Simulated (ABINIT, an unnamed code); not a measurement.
# A GW chain in ABINIT: AlAs (F-43m), part 2 of 3

Aim: the G0W0 gap of AlAs (F-43m) on PBE, step by step.

ABINIT 10.8.3; PBE and many-body steps on it, plane waves. Known limits of the many-body steps: not at the basis limit; no spin-orbit coupling.

So far. Step 2 (Ground state): The gap is indirect, with the least direct gap 0.61 eV higher.

## (3) Bands along the symmetry lines

Level of this step: DFT, PBE, plane waves, norm-conserving pseudopotentials (ABINIT).

The cheap functional maps the bands first; the places of the edges decide which points the dearer methods must see.

File run.abi:

```
acell 3*1.0 Angstrom
rprim 
  0.000000000000 2.830400000000 2.830400000000
  2.830400000000 0.000000000000 2.830400000000
  2.830400000000 2.830400000000 -0.000000000000
ntypat 2
znucl 13 33
natom 2
typat 1 2
xred 
  0.000000000000 0.000000000000 0.000000000000
  0.250000000000 0.250000000000 0.250000000000
pp_dirpath "pseudos"
pseudos "Al.upf, As.upf"
ecut 44
iscf -2
irdden 1
kptopt 0
nkpt 50
kpt 
  0.00000000 0.00000000 0.00000000
  -0.06250000 -0.06250000 0.00000000
  -0.12500000 -0.12500000 0.00000000
  -0.18750000 -0.18750000 0.00000000
  -0.25000000 -0.25000000 0.00000000
  -0.31250000 -0.31250000 0.00000000
  -0.37500000 -0.37500000 0.00000000
  -0.43750000 -0.43750000 0.00000000
  -0.50000000 -0.50000000 0.00000000
  -0.48437500 -0.48437500 0.03125000
  -0.46875000 -0.46875000 0.06250000
  -0.45312500 -0.45312500 0.09375000
  -0.43750000 -0.43750000 0.12500000
  -0.42187500 -0.42187500 0.15625000
  -0.40625000 -0.40625000 0.18750000
  -0.39062500 -0.39062500 0.21875000
  -0.37500000 -0.37500000 0.25000000
  -0.37500000 0.00000000 0.37500000
  -0.32812500 0.00000000 0.32812500
  -0.28125000 0.00000000 0.28125000
  -0.23437500 0.00000000 0.23437500
  -0.18750000 0.00000000 0.18750000
  -0.14062500 0.00000000 0.14062500
  -0.09375000 0.00000000 0.09375000
  -0.04687500 0.00000000 0.04687500
  0.00000000 0.00000000 0.00000000
  0.00000000 0.00000000 0.06250000
  0.00000000 0.00000000 0.12500000
  0.00000000 0.00000000 0.18750000
  0.00000000 0.00000000 0.25000000
  0.00000000 0.00000000 0.31250000
  0.00000000 0.00000000 0.37500000
  0.00000000 0.00000000 0.43750000
  -0.00000000 -0.00000000 0.50000000
  -0.06250000 -0.03125000 0.46875000
  -0.12500000 -0.06250000 0.43750000
  -0.18750000 -0.09375000 0.40625000
  -0.25000000 -0.12500000 0.37500000
  -0.31250000 -0.15625000 0.34375000
  -0.37500000 -0.18750000 0.31250000
  -0.43750000 -0.21875000 0.28125000
  -0.50000000 -0.25000000 0.25000000
  -0.50000000 -0.28125000 0.21875000
  -0.50000000 -0.31250000 0.18750000
  -0.50000000 -0.34375000 0.15625000
  -0.50000000 -0.37500000 0.12500000
  -0.50000000 -0.40625000 0.09375000
  -0.50000000 -0.43750000 0.06250000
  -0.50000000 -0.46875000 0.03125000
  -0.50000000 -0.50000000 0.00000000
istwfk *1
nband 20
nbdbuf 2
tolwfr 1e-08
nstep 40
prtwf 0
prtvol 0
indata_prefix "in"
outdata_prefix "out"
tmpdata_prefix "tmp"
```

On the command line:

```console
OMP_NUM_THREADS=1 mpirun -n 4 abinit run.abi > log
```

Numbers of over 12 decimals in the logs are rounded to 6 here.

The log of the run:

```text
.Version 10.8.3 of ABINIT. v10.8.2 released Aug 2026.

 Symmetries : space group F-4 3 m (#216); Bravais cF (face-center cubic)
[... echo of the input left out ...]
== DATASET  1 ==================================================================
-   mpi_nproc: 4, omp_nthreads: 1 (-1 if OMP is not activated)

--- !DatasetInfo
iteration_state: {dtset: 1, }
dimensions: {natom: 2, nkpt: 50, mband: 20, nsppol: 1, nspinor: 1, nspden: 1, mpw: 4314, }
cutoff_energies: {ecut:  44.0, pawecutdg:  -1.0, }
electrons: {nelect:   2.60000000E+01, charge:   0.00000000E+00, occopt:   1.00000000E+00, tsmear:   1.00000000E-02, }

 Real(R)+Recip(G) space primitive vectors, cartesian coordinates (Bohr,Bohr^-1):
 R(1)=  0.0000000  5.3486808  5.3486808  G(1)= -0.0934810  0.0934810  0.0934810
 R(2)=  5.3486808  0.0000000  5.3486808  G(2)=  0.0934810 -0.0934810  0.0934810
 R(3)=  5.3486808  5.3486808  0.0000000  G(3)=  0.0934810  0.0934810 -0.0934810
 Unit cell volume ucvol=  3.0603426E+02 bohr^3
 Angles (23,13,12)=  6.00000000E+01  6.00000000E+01  6.00000000E+01 degrees

 getcut: wavevector=  0.0000  0.0000  0.0000  ngfft=  48  48  48
         ecut(hartree)=     44.000   => boxcut(ratio)=   2.12514

--- Pseudopotential description ------------------------------------------------
- Al Generated using ONCVPSP code by D. R. Hamann
- 13.00000   3.00000  171031                  znucl, zion, pspdat
12 -101130 2 -1 1876                          pspcod,pspxc,lmax,lloc,mmax
     nproj     2     2     2
  pspatm : epsatm=    4.08140545
         --- l  ekb(1:nproj) -->
             0    5.126667    0.728291
             1    7.287548    0.832437
             2   -2.770497   -0.637722
 pspatm: atomic psp has been read  and splines computed

- As Generated using ONCVPSP code by D. R. Hamann
- 33.00000  23.00000  171031                  znucl, zion, pspdat
12 -101130 2 -1 1358                          pspcod,pspxc,lmax,lloc,mmax
     nproj     2     2     2
  pspatm : epsatm=   24.77333152
         --- l  ekb(1:nproj) -->
[...]
pspatm: atomic psp has been read  and splines computed

--------------------------------------------------------------------------------

================================================================================
 prteigrs : about to open file out_EIG
 Non-SCF case, kpt    1 (  0.00000  0.00000  0.00000), residuals and eigenvalues=
  5.27E-09  2.07E-09  7.38E-09  4.12E-09  1.56E-09  4.42E-09  2.39E-09  5.29E-09
  6.76E-09  7.86E-09  5.07E-09  6.61E-09  7.46E-09  5.62E-09  5.49E-09  1.85E-09
  8.67E-09  4.59E-09  5.27E-08  1.71E-07
 -6.6023E+00 -4.5201E+00 -4.5201E+00 -4.5201E+00 -1.1016E+00 -1.1016E+00
 -1.1016E+00 -1.1012E+00 -1.1012E+00 -2.7342E-01  1.6294E-01  1.6294E-01
  1.6294E-01  2.3806E-01  3.2071E-01  3.2071E-01  3.2071E-01  4.8937E-01
  4.9545E-01  4.9545E-01
 Non-SCF case, kpt    2 ( -0.06250 -0.06250  0.00000), residuals and eigenvalues=
[...]
4.9799E-01  5.0063E-01
 Non-SCF case, kpt    3 ( -0.12500 -0.12500  0.00000), residuals and eigenvalues=
[...]
4.44E-09  3.34E-09  8.18E-07  5.15E-06
[...]
5.0560E-01  5.2967E-01
[...]
Non-SCF case, kpt   49 ( -0.50000 -0.46875  0.03125), residuals and eigenvalues=
[...]
6.2461E-01  6.2488E-01
 Non-SCF case, kpt   50 ( -0.50000 -0.50000  0.00000), residuals and eigenvalues=
[...]
-1.1015E+00 -1.1012E+00 -1.1011E+00 -2.0124E-01 -3.6473E-02  8.3068E-02
  8.3068E-02  2.1570E-01  2.4749E-01  5.4237E-01  5.4237E-01  5.9532E-01
  6.2845E-01  6.2849E-01

--- !ResultsGS
iteration_state: {dtset: 1, }
comment   : Summary of ground state results
lattice_vectors:
- [  0.0000000,   5.3486808,   5.3486808, ]
- [  5.3486808,   0.0000000,   5.3486808, ]
- [  5.3486808,   5.3486808,  -0.0000000, ]
lattice_lengths: [   7.56418,    7.56418,    7.56418, ]
lattice_angles: [ 60.000,  60.000,  60.000, ] # degrees, (23, 13, 12)
lattice_volume:   3.0603426E+02
convergence: {deltae:  0.000E+00, res2:  0.000E+00, residm:  9.996E-09, diffor:  0.000E+00, }
etotal    :  -3.07602800E+02
entropy   :   0.00000000E+00
fermie    :   1.62937956E-01
cartesian_stress_tensor: null
pressure_GPa: null
xred      :
- [  0.0000E+00,   0.0000E+00,   0.0000E+00, Al]
- [  2.5000E-01,   2.5000E-01,   2.5000E-01, As]
cartesian_forces: null
force_length_stats: {min: null, max: null, mean: null, }

 Integrated electronic density in atomic spheres:
 ------------------------------------------------
 Atom  Sphere_radius  Integrated_density
[...]
================================================================================

 ----iterations are completed or convergence reached----

 Mean square residual over all n,k,spin=   49.327E-10; max=  99.956E-10
 reduced coordinates (array xred) for    2 atoms
       0.000000000000      0.000000000000      0.000000000000
       0.250000000000      0.250000000000      0.250000000000

 cartesian coordinates (angstrom) at end:
[...]
length scales=  1.889726125908  1.889726125908  1.889726125908 bohr
              =  1.000000000000  1.000000000000  1.000000000000 angstroms
 prteigrs : about to open file out_EIG
 Eigenvalues (hartree) for nkpt=  50  k points:
 kpt#   1, nband= 20, wtk=  1.00000, kpt=  0.0000  0.0000  0.0000 (reduced coord)
[...]
kpt#   2, nband= 20, wtk=  1.00000, kpt= -0.0625 -0.0625  0.0000 (reduced coord)
[...]
kpt#   3, nband= 20, wtk=  1.00000, kpt= -0.1250 -0.1250  0.0000 (reduced coord)
[...]
kpt#  49, nband= 20, wtk=  1.00000, kpt= -0.5000 -0.4687  0.0313 (reduced coord)
[...]
0.54137    0.58280    0.62461    0.62488
 kpt#  50, nband= 20, wtk=  1.00000, kpt= -0.5000 -0.5000  0.0000 (reduced coord)
  -6.60227   -4.52014   -4.52014   -4.52014   -1.10162   -1.10152   -1.10152   -1.10122
  -1.10114   -0.20124   -0.03647    0.08307    0.08307    0.21570    0.24749    0.54237
   0.54237    0.59532    0.62845    0.62849

== END DATASET(S) ==============================================================
================================================================================

 -outvars: echo values of variables after computation  --------
            nband          20
             nkpt          50
          spgroup         216
 [... the other variables as echoed above ...]

 Calculation completed.
```

Numbers from this step:

- gap: 1.436 eV
- k of the valence top: 0, 0, 0
- k of the conduction bottom: -0.5, -0.5, 0
- least direct gap: 2.044 eV

The gap is 1.436 eV, as in the run before at this level.

Electronic bands along the path, in eV, zero at the top of the highest filled band:

```csv
point,band 10,band 11,band 12,band 13,band 14,band 15,band 16,band 17
Γ,-11.87,0.00,0.00,0.00,2.04,4.29,4.29,4.29
halfway,-11.10,-3.21,-1.34,-1.34,2.59,3.78,6.84,6.84
X,-9.91,-5.43,-2.17,-2.17,1.44,2.30,10.32,10.32
halfway,-9.90,-5.35,-2.71,-2.08,1.80,3.03,9.53,9.58
U,-9.94,-5.17,-3.41,-1.80,2.24,4.98,8.18,8.33
jump to K,-9.94,-5.17,-3.41,-1.80,2.24,4.98,8.18,8.33
halfway,-11.03,-3.68,-2.00,-0.46,3.71,4.97,5.18,5.93
Γ,-11.87,0.00,0.00,0.00,2.04,4.29,4.29,4.29
halfway,-11.30,-3.39,-0.48,-0.48,2.61,4.92,4.92,6.45
L,-10.46,-5.57,-0.83,-0.83,2.14,4.69,4.69,7.76
halfway,-10.20,-5.26,-2.69,-1.54,3.67,4.25,6.69,7.66
W,-9.88,-5.08,-3.18,-2.82,4.33,5.65,5.71,6.07
halfway,-9.89,-5.28,-2.69,-2.54,2.50,3.41,8.13,8.86
X,-9.91,-5.43,-2.17,-2.17,1.44,2.30,10.32,10.32
```

The electronic bands as a text plot (rows in eV, shown from -8.0 to 6.9 only):

```
    6.6 |    +++           +++              +         ++++ ++
    6.0 |    +              +++++++                  +   +++
    5.3 |  ++                 +++  ++      +        +    + +
    4.7 | +              ++     ++++++   +++++++++++   ++   +
    4.1 |++  +                     ++++++           ++++++++
    3.5 |  ++ ++++      +     +++++++                ++     ++
    2.9 | +  +++  +    +   +++       +   ++++       +         ++
    2.2 |+      ++ ++++  ++           +++    +++++++         ++ +
    1.6 |         +++++++                                      ++
    1.0 |
    0.4 |
   -0.2 |****                   *************
   -0.9 |    *              ****   ***       ********
   -1.5 |  ** ****         *     ****    **         ***
   -2.1 |    *    *********     *                    * **     ***
   -2.7 |              **     ** **        *          *  ******
   -3.3 |     **         *****              *          *****
   -4.0 |       **              *            **
   -4.6 |         *         ****
   -5.2 |          *********                   **   *************
   -5.8 |                                        ***
   -6.4 |
   -7.1 |
   -7.7 |
         Γ           X  U|K            Γ         L        W     X
```

## (4) Empty states on the mesh, 6×6×6 mesh, 428 bands

The sums over transitions need many empty states on a uniform mesh; this step solves for them.

File run.abi:

```
acell 3*1.0 Angstrom
rprim 
  0.000000000000 2.830400000000 2.830400000000
  2.830400000000 0.000000000000 2.830400000000
  2.830400000000 2.830400000000 -0.000000000000
ntypat 2
znucl 13 33
natom 2
typat 1 2
xred 
  0.000000000000 0.000000000000 0.000000000000
  0.250000000000 0.250000000000 0.250000000000
pp_dirpath "pseudos"
pseudos "Al.upf, As.upf"
ecut 44
ngkpt 6 6 6
nshiftk 1
shiftk 0 0 0
kptopt 1
chksymbreak 0
irdden 1
istwfk *1
nband 428
prtvol 0
optdriver 6
gwr_task "HDIAGO"
paral_kgb 0
occopt 1
indata_prefix "in"
outdata_prefix "out"
tmpdata_prefix "tmp"
```

The log of the run:

```text
[banner, memory and clock lines left out]
.Version 10.8.3 of ABINIT. v10.8.2 released Aug 2026.

 Symmetries : space group F-4 3 m (#216); Bravais cF (face-center cubic)
[... echo of the input left out ...]
== DATASET  1 ==================================================================
-   mpi_nproc: 4, omp_nthreads: 1 (-1 if OMP is not activated)

--- !DatasetInfo
iteration_state: {dtset: 1, }
dimensions: {natom: 2, nkpt: 16, mband: 428, nsppol: 1, nspinor: 1, nspden: 1, mpw: 4314, }
cutoff_energies: {ecut:  44.0, pawecutdg:  -1.0, }
electrons: {nelect:   2.60000000E+01, charge:   0.00000000E+00, occopt:   1.00000000E+00, tsmear:   1.00000000E-02, }

.Using double precision arithmetic; gwpc =  8

- Reading GS density from: in_DEN

--- Pseudopotential description ------------------------------------------------
- Al Generated using ONCVPSP code by D. R. Hamann
- 13.00000   3.00000  171031                  znucl, zion, pspdat
12 -101130 2 -1 1876                          pspcod,pspxc,lmax,lloc,mmax
     nproj     2     2     2
  pspatm : epsatm=    4.08140545
         --- l  ekb(1:nproj) -->
             0    5.126667    0.728291
             1    7.287548    0.832437
             2   -2.770497   -0.637722
 pspatm: atomic psp has been read  and splines computed

- As Generated using ONCVPSP code by D. R. Hamann
- 33.00000  23.00000  171031                  znucl, zion, pspdat
12 -101130 2 -1 1358                          pspcod,pspxc,lmax,lloc,mmax
     nproj     2     2     2
  pspatm : epsatm=   24.77333152
         --- l  ekb(1:nproj) -->
             0    4.034276   -2.353825
             1   -6.723548   -2.113112
             2  -10.105298   -4.355719
 pspatm: atomic psp has been read  and splines computed

   7.50223161E+02                                ecore*ucvol(ha*bohr**3)

 Total charge density [el/Bohr^3]
)     Maximum=    7.1008E+00  at reduced coord.    0.2083    0.2708    0.3125
)     Minimum=    1.5770E-03  at reduced coord.    0.0000    0.0000    0.0000
   Integrated=    2.6000E+01

 === KS gaps after direct diagonalization ===
 Indirect band gap semiconductor
 Fundamental gap:     1.436 (eV)
   VBM:     4.434 (eV) at k: [ 0.0000E+00,  0.0000E+00,  0.0000E+00]
   CBM:     5.870 (eV) at k: [ 5.0000E-01,  5.0000E-01,  0.0000E+00]
 Direct gap:         2.044 (eV) at k: [ 0.0000E+00,  0.0000E+00,  0.0000E+00]

== END DATASET(S) ==============================================================

 -outvars: echo values of variables after computation  --------
           etotal      0.0000000000E+00
            nband         428
             nkpt          16
          spgroup         216
 [... the other variables as echoed above ...]

 Calculation completed.
```

This step gave:

* gap: 1.436 eV
* k of the valence top: 0, 0, 0
* k of the conduction bottom: 0.5, 0.5, 0
* least direct gap: 2.044 eV
* k points computed: 16
* lowest point of the top converged band, above the valence top: 236.9982 eV

On this mesh the gap is 1.436 eV.

## (5) Screening, 6×6×6 mesh, 179 bands, screening to 212.2 eV

The RPA dielectric matrix is built and inverted for each q.

This step: RPA screening on PBE, plane waves, norm-conserving pseudopotentials.

run.abi, as its differences from that of step 4:

```diff
@@ -20,10 +20,11 @@
 chksymbreak 0
-irdden 1
 istwfk *1
-nband 428
-prtvol 0
-optdriver 6
-gwr_task "HDIAGO"
-paral_kgb 0
 occopt 1
+irdwfk 1
+optdriver 3
+nband 179
+ecuteps 7.8
+inclvkb 2
+awtr 1
+symchi 1
 indata_prefix "in"
```

The log of the run:

```text
.Version 10.8.3 of ABINIT. v10.8.2 released Aug 2026.

 Symmetries : space group F-4 3 m (#216); Bravais cF (face-center cubic)
[... echo of the input left out ...]
== DATASET  1 ==================================================================
-   mpi_nproc: 4, omp_nthreads: 1 (-1 if OMP is not activated)

--- !DatasetInfo
iteration_state: {dtset: 1, }
dimensions: {natom: 2, nkpt: 16, mband: 179, nsppol: 1, nspinor: 1, nspden: 1, mpw: 4314, }
cutoff_energies: {ecut:  44.0, pawecutdg:  -1.0, }
electrons: {nelect:   2.60000000E+01, charge:   0.00000000E+00, occopt:   1.00000000E+00, tsmear:   1.00000000E-02, }

 SCREENING: Calculation of the susceptibility and dielectric matrices

 Based on a program developped by R.W. Godby, V. Olevano, G. Onida, and L. Reining.
 Incorporated in ABINIT by V. Olevano, G.-M. Rignanese, and M. Torrent.
.Using double precision arithmetic ; gwpc =  8

[... cell and pseudopotentials left out ...]
--------------------------------------------------------------------------------

 ==== K-mesh for the wavefunctions ====
 Number of points in the irreducible wedge :    16
[... list of points left out ...]
 Together with 24 symmetry operations and time-reversal symmetry
 yields   216 points in the full Brillouin Zone.

 ==== Q-mesh for the screening function ====
 Number of points in the irreducible wedge :    16
[... list of points left out ...]
 Together with 24 symmetry operations and time-reversal symmetry
 yields   216 points in the full Brillouin Zone.

 setmesh: FFT mesh size selected  =    32x   32x   32
          total number of points  =        32768

 vcoul_init : cutoff-mode = AUXILIARY_FUNCTION
 q-points for optical limit:   1
     1)      0.000010    0.000020    0.000030

- screening: taking advantage of time-reversal symmetry
- Maximum band index for partially occupied states nbvw = 13
- Remaining bands to be divided among processors   nbcw = 166
- Number of bands treated by each node ~41

 Number of electrons calculated from density =   26.0000; Expected =   26.0000
 average of density, n =  0.084958
 r_s =    1.4111
 omega_plasma =   28.1162 [eV]

 calculating chi0 at frequencies [eV] :
  1    0.000000E+00    0.000000E+00
  2    0.000000E+00    2.811624E+01

--------------------------------------------------------------------------------
  q-point number  1        q = ( 0.000000, 0.000000, 0.000000) [r.l.u.]
--------------------------------------------------------------------------------
[... chi0 elements left out ...]
 For q-point:  0.000010 0.000020 0.000030
  dielectric constant =  10.1390
  dielectric constant without local fields =  11.5102

  Average fulfillment of the sum rule on Im[epsilon] for q-point    1 :     53.47  [%]
[... wings left out ...]
  q-point number  2        q = ( 0.166667, 0.000000, 0.000000) [r.l.u.]
--------------------------------------------------------------------------------
[... chi0 elements left out ...]
  Average fulfillment of the sum rule on Im[epsilon] for q-point    2 :     60.70  [%]

 [... 14 further q-points ...]
```

Numbers from this step:

- ε∞ with local fields, on this mesh, along the program's q direction: 10.14
- the same without local fields: 11.51
- plasma frequency: 28.12 eV
- plane waves in the screening matrix: 331

Local fields lower ε∞ by 12 %.

(Part 2 of 3 ends here.)

[Paths, hosts, dates, memory and timing lines, banners, echoed tables and standing remarks are left out of the program output.]

[Logs are printed without paths, hosts, clocks, repeated set-up lines and the standing remarks that a program may print on its own settings, such as how far it seeks lower states.]

[Runs of the session that timed out or met a known fault of the program may be left out.]

[Hosts, paths, dates, database ids (printed as entryN), source tags and the programs' standing remarks are cut or masked in the printed files.]

[G0W0 gaps are taken among the corrected bands and points alone; a level outside them can change the order at an edge.]

[Where the unnamed code stands beside ABINIT at settings called matched, ABINIT's density can come from a denser mesh and the files from another edition; pairs whose starting gaps differed by over 0.03 eV were left out, so agreement reads better than it is.]
